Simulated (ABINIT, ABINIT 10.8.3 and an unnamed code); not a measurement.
# AlH3 (R-3c): one GW calculation in two programs

Wanted: a cross-check of GW on AlH3 (R-3c) between programs and kinds of potentials.

Program: ABINIT 10.8.3 and the unnamed code. Level of theory: LDA and many-body steps on it, plane waves. Results are calculated unless marked as measured.

Report form: the programs' logs are mostly left out.

**1. Set-up**

The structure is trigonal, space group R-3c (No. 167). The conventional cell has a = 4.449 Å, b = 4.449 Å, c = 11.804 Å, α = 90.00°, β = 90.00°, γ = 120.00°. Nearest to Al lie 6 H at 1.72 Å. Nearest to H lie 2 Al at 1.72 Å. Farther neighbours are not listed.

The cell and positions come from the Crystallography Open Database and are kept as given unless a step says otherwise.

**2. Empty states on the mesh, 4×4×4 mesh, 167 bands**

This step: ABINIT 10.8.3; DFT, LDA, plane waves, norm-conserving pseudopotentials.

The sums over transitions need many empty states on a uniform mesh; this step solves for them.

run.abi

```
acell 3*1.0 Angstrom
rprim 
  2.224650000012 1.284402276382 3.934566666693
  -2.224650000012 1.284402276382 3.934566666693
  -0.000000000000 -2.568804552697 3.934566666715
ntypat 2
znucl 13 1
natom 8
typat 1 1 2 2 2 2 2 2
xred 
  0.000000000000 0.000000000000 -0.000000000000
  0.500000000000 0.500000000000 0.500000000000
  0.878000000000 0.622000000000 0.250000000000
  0.250000000000 0.878000000000 0.622000000000
  0.622000000000 0.250000000000 0.878000000000
  0.122000000000 0.378000000000 0.750000000000
  0.750000000000 0.122000000000 0.378000000000
  0.378000000000 0.750000000000 0.122000000000
pp_dirpath "pseudos"
pseudos "Al.upf, H.upf"
ecut 31
ngkpt 4 4 4
nshiftk 1
shiftk 0 0 0
kptopt 1
chksymbreak 0
irdden 1
istwfk *1
nband 167
prtvol 0
optdriver 6
gwr_task "HDIAGO"
paral_kgb 0
occopt 1
indata_prefix "in"
outdata_prefix "out"
tmpdata_prefix "tmp"
```

Launch:

```bash
$ OMP_NUM_THREADS=1 mpirun -n 4 abinit run.abi > log
```

This step gave:

```yaml
gap: 1.946 eV
k_of_the_valence_top: 0.25, 0.25, 0
k_of_the_conduction_bottom: 0, 0, 0
least_direct_gap: 1.995 eV
k_points_computed: 13
lowest_point_of_the_top_converged_band_above_the_valence_top: 91.4412 eV
```

On this mesh the gap is 1.946 eV.

The density comes from a self-consistent run that is not shown.

**3. Screening, 4×4×4 mesh, 68 bands, screening to 114.3 eV**

The RPA dielectric matrix is built and inverted for each q.

This step: RPA screening on LDA, plane waves, norm-conserving pseudopotentials.

Changes to run.abi since step 2:

```diff
@@ -26,10 +26,11 @@
 chksymbreak 0
-irdden 1
 istwfk *1
-nband 167
-prtvol 0
-optdriver 6
-gwr_task "HDIAGO"
-paral_kgb 0
 occopt 1
+irdwfk 1
+optdriver 3
+nband 68
+ecuteps 4.2
+inclvkb 2
+awtr 1
+symchi 1
 indata_prefix "in"
```

This step gave:

```
ε∞ with local fields, on this mesh, along the program's q direction : 4.616
the same without local fields                                       : 5.147
plasma frequency                                                    : 15.66 eV
plane waves in the screening matrix                                 : 175
```

Local fields lower ε∞ by 10 %.

**4. ABINIT, norm-conserving, Godby-Needs plasmon pole**

The self-energy is evaluated for the states that the input lists, and the levels follow from it, in one-shot runs by the linearised quasiparticle equation.

This step: G0W0 on LDA, plane waves, norm-conserving pseudopotentials.

Changes to run.abi since step 3:

```diff
@@ -29,8 +29,17 @@
 irdwfk 1
-optdriver 3
+optdriver 4
 nband 68
+gwcalctyp 0
+ecutsigx 31
+symsigma 1
+nkptgw 2
+kptgw 
+  0.2500000000 0.2500000000 0.0000000000
+  0.0000000000 0.0000000000 0.0000000000
+bdgw 
+  5 8
+  5 8
 ecuteps 4.2
-inclvkb 2
-awtr 1
-symchi 1
+irdscr 1
+ppmodel 1
 indata_prefix "in"
```

Numbers from this step:

* G0W0 gap on the points computed: 3.702 eV
* starting gap on the mesh: 1.946 eV
* k of the valence top: 0.25, 0.25, 0
* k of the conduction bottom: 0, 0, 0
* Z at the valence top: 0.781
* Z at the conduction bottom: 0.802
* least direct G0W0 gap on the computed points: 3.786 eV

The gap on the mesh goes from 1.95 eV to 3.70 eV, a correction of +1.76 eV.

**5. Screening, 4×4×4 mesh, 68 bands, screening to 114.3 eV**

This step: RPA screening on LDA, plane waves, norm-conserving pseudopotentials.

Changes to run.abi since step 4:

```diff
@@ -29,17 +29,14 @@
 irdwfk 1
-optdriver 4
+optdriver 3
 nband 68
-gwcalctyp 0
-ecutsigx 31
-symsigma 1
-nkptgw 2
-kptgw 
-  0.2500000000 0.2500000000 0.0000000000
-  0.0000000000 0.0000000000 0.0000000000
-bdgw 
-  5 8
-  5 8
 ecuteps 4.2
-irdscr 1
-ppmodel 1
+inclvkb 2
+awtr 1
+symchi 1
+gwcalctyp 2
+nfreqre 16
+freqremax 40 eV
+nfreqim 8
+spmeth 1
+nomegasf 120
 indata_prefix "in"
```

This step gave:

```yaml
eps_infinity_with_local_fields_on_this_mesh_along_the_program_s_q_direction: 4.625
the_same_without_local_fields: 5.157
plasma_frequency: 15.66 eV
plane_waves_in_the_screening_matrix: 175
```

**6. ABINIT, norm-conserving, contour deformation**

This step: G0W0 on LDA, plane waves, norm-conserving pseudopotentials.

Changes to run.abi since step 5:

```diff
@@ -29,14 +29,16 @@
 irdwfk 1
-optdriver 3
+optdriver 4
 nband 68
+gwcalctyp 2
+ecutsigx 31
+symsigma 1
+nkptgw 2
+kptgw 
+  0.2500000000 0.2500000000 0.0000000000
+  0.0000000000 0.0000000000 0.0000000000
+bdgw 
+  5 8
+  5 8
 ecuteps 4.2
-inclvkb 2
-awtr 1
-symchi 1
-gwcalctyp 2
-nfreqre 16
-freqremax 40 eV
-nfreqim 8
-spmeth 1
-nomegasf 120
+irdscr 1
 indata_prefix "in"
```

Numbers from this step:

```yaml
g0w0_gap_on_the_points_computed: 3.702 eV
starting_gap_on_the_mesh: 1.946 eV
k_of_the_valence_top: 0.25, 0.25, 0
k_of_the_conduction_bottom: 0, 0, 0
z_at_the_valence_top: 0.775
z_at_the_conduction_bottom: 0.799
least_direct_g0w0_gap_on_the_computed_points: 3.785 eV
```

Against G0W0 in ABINIT (4×4×4 mesh, 68 bands, screening to 114.3 eV, Godby-Needs plasmon pole), the gap moves by +0.000 eV.

**7. The unnamed code, norm-conserving, Godby-Needs plasmon pole**

This step: unnamed code; G0W0 on LDA, plane waves, norm-conserving pseudopotentials.

Now the one-shot GW correction: screening in the RPA, then the self-energy of the levels asked for.

input.yaml

```yaml
crystal:
  lattice:
    - [2.22465, 1.2844022764, 3.9345666667]
    - [-2.22465, 1.2844022764, 3.9345666667]
    - [0.0, -2.5688045527, 3.9345666667]
  atoms:
    - { symbol: Al, position: [0.0, 0.0, 0.0] }
    - { symbol: Al, position: [0.5, 0.5, 0.5] }
    - { symbol: H, position: [0.878, 0.622, 0.25] }
    - { symbol: H, position: [0.25, 0.878, 0.622] }
    - { symbol: H, position: [0.622, 0.25, 0.878] }
    - { symbol: H, position: [0.122, 0.378, 0.75] }
    - { symbol: H, position: [0.75, 0.122, 0.378] }
    - { symbol: H, position: [0.378, 0.75, 0.122] }
kpoints:
  mp_grid: { grid: [4, 4, 4] }
hamiltonian:
  xc: lda
  pseudopotentials: { kind: nc, accuracy: standard }
scf:
  occupations: { method: fixed }
gw:
  n_empty_bands: 62
  ecut_chi: 114.29
  qp_bands: [v2, c2]
  qp_kpoints: [[0.25, 0.25, 0.0], [0.0, 0.0, 0.0]]
  screening: { model: godby_needs }
  pair_densities: pseudo
  plasmon_pole_fit_frequency: 15.6618
basis:
  ecutwfc: 843.55
```

Launch:

```bash
$ dft run input.yaml --threads 4 --pin off --max-ram 5529MiB --backend cpu --events-out ev --progress --plain --runs-dir out
```

The job ended after 5.8 s (4 threads; peak memory 0.47 GiB).

Numbers from this step:

```
G0W0 gap on the points computed : 3.718 eV
starting gap on the mesh        : 1.945 eV
Z at the valence top            : 0.7792
Z at the conduction bottom      : 0.8002
k of the valence top            : 0, 0.25, 0.25
k of the conduction bottom      : 0, 0, 0
gap by the linearised equation  : 3.730 eV
```

Against G0W0 in ABINIT (4×4×4 mesh, 68 bands, screening to 114.3 eV, Godby-Needs plasmon pole), the gap moves by +0.016 eV.

**8. The unnamed code, PAW, contour deformation**

This step: G0W0 on LDA, plane waves, PAW.

Changes to input.yaml since step 7:

```diff
@@ -18,3 +18,2 @@
   xc: lda
-  pseudopotentials: { kind: nc, accuracy: standard }
 scf:
@@ -26,6 +25,2 @@
   qp_kpoints: [[0.25, 0.25, 0.0], [0.0, 0.0, 0.0]]
-  screening: { model: godby_needs }
-  pair_densities: pseudo
-  plasmon_pole_fit_frequency: 15.6618
-basis:
-  ecutwfc: 843.55
+  screening: { model: contour_deformation }
```

Elapsed: 4 s, on 4 threads; peak memory 0.37 GiB; 13 s of CPU time.

This step gave:

| Item | Value |
| --- | --- |
| G0W0 gap on the points computed | 4.128 eV |
| starting gap on the mesh | 1.964 eV |
| Z at the valence top | 0.7734 |
| Z at the conduction bottom | 0.7995 |
| k of the valence top | 0, 0.25, 0.25 |
| k of the conduction bottom | 0, 0, 0 |
| gap by the linearised equation | 4.153 eV |

Against G0W0 in ABINIT (4×4×4 mesh, 68 bands, screening to 114.3 eV, contour deformation), the gap moves by +0.426 eV.

**9. The unnamed code, norm-conserving, contour deformation**

This step: G0W0 on LDA, plane waves, norm-conserving pseudopotentials.

Changes to input.yaml since step 8:

```diff
@@ -18,2 +18,3 @@
   xc: lda
+  pseudopotentials: { kind: nc, accuracy: standard }
 scf:
@@ -26 +27,4 @@
   screening: { model: contour_deformation }
+  pair_densities: pseudo
+basis:
+  ecutwfc: 843.55
```

Elapsed: 6.7 s, on 4 threads; peak memory 0.46 GiB; 23 s of CPU time.

This step gave:

| Item | Value |
| --- | --- |
| G0W0 gap on the points computed | 3.716 eV |
| starting gap on the mesh | 1.945 eV |
| k of the valence top | 0, 0.25, 0.25 |
| k of the conduction bottom | 0, 0, 0 |
| gap by the linearised equation | 3.734 eV |

Against G0W0 in ABINIT (4×4×4 mesh, 68 bands, screening to 114.3 eV, contour deformation), the gap moves by +0.014 eV.

**10. Side by side**

Times are wall times on the hardware named with each run, good to a factor of about two.

```
                                              run   mesh  bands  screening cutoff (eV)  DFT gap (eV)  gap on the mesh (eV)  direct (eV)  ε∞ used   time
ABINIT, norm-conserving, Godby-Needs plasmon pole  4×4×4     68                  114.3         1.946                 3.702        3.786     4.62      -
     ABINIT, norm-conserving, contour deformation  4×4×4     68                  114.3         1.946                 3.702        3.785     4.62      -
unnamed code, norm-conserving, Godby-Needs plasmon pole  4×4×4     68                 114.29         1.945                 3.718            -     4.56  5.8 s
                unnamed, PAW, contour deformation  4×4×4     68                 114.29         1.964                 4.128            -     4.57    4 s
    unnamed, norm-conserving, contour deformation  4×4×4     68                 114.29         1.945                 3.716            -     4.56  6.7 s
```

**11. What came out**

| Property | Result |
| --- | --- |
| ABINIT, norm-conserving, Godby-Needs plasmon pole | 3.702 eV |
| ABINIT, norm-conserving, contour deformation | 3.702 eV |
| unnamed code, norm-conserving, Godby-Needs plasmon pole | 3.718 eV |
| unnamed code, PAW, contour deformation | 4.128 eV |
| unnamed code, norm-conserving, contour deformation | 3.716 eV |
| known limits | not at the basis limit |

unnamed code, norm-conserving, Godby-Needs plasmon pole lies +0.016 eV from ABINIT, norm-conserving, Godby-Needs plasmon pole; the starts differ by −0.001 eV and the shifts by +0.017 eV. The unnamed code solves the quasiparticle equation for its root while ABINIT linearises it; linearised, the unnamed code gives 3.730 eV, +0.028 eV from ABINIT. The unnamed code, PAW, contour deformation lies +0.426 eV from ABINIT, norm-conserving, contour deformation; the starts differ by +0.018 eV and the shifts by +0.408 eV. The unnamed code solves the quasiparticle equation for its root while ABINIT linearises it; linearised, the unnamed code gives 4.153 eV, +0.451 eV from ABINIT. The unnamed code, norm-conserving, contour deformation lies +0.014 eV from ABINIT, norm-conserving, contour deformation; the starts differ by −0.001 eV and the shifts by +0.015 eV. The unnamed code solves the quasiparticle equation for its root while ABINIT linearises it; linearised, the unnamed code gives 3.733 eV, +0.031 eV from ABINIT. Rows with PAW differ in potentials and in the treatment of core-valence exchange; only pairs with norm-conserving files and the same frequency model test the programs themselves. The unnamed code builds its density on the GW mesh itself and its time holds the whole chain; ABINIT read a density from a denser mesh. Bands and cutoff are finite, so the gap is not at the basis limit. The miss can reach some tenths of an eV and take either sign; the mesh is an error of its own. In the G0W0 runs levels were corrected at 2 k points alone, so a gap called «on the mesh» is the least over those, and an edge elsewhere would be missed.

[Paths, hosts, dates, memory and timing lines, banners, echoed tables and standing remarks are left out of the program output.]

[Logs are printed without paths, hosts, clocks, repeated set-up lines and the standing remarks that a program may print on its own settings, such as how far it seeks lower states.]

[Runs of the session that timed out or met a known fault of the program may be left out.]

[Hosts, paths, dates, database ids (printed as entryN), source tags and the programs' standing remarks are cut or masked in the printed files.]

[G0W0 gaps are taken among the corrected bands and points alone; a level outside them can change the order at an edge.]

[Where the unnamed code stands beside ABINIT at settings called matched, ABINIT's density can come from a denser mesh and the files from another edition; pairs whose starting gaps differed by over 0.03 eV were left out, so agreement reads better than it is.]
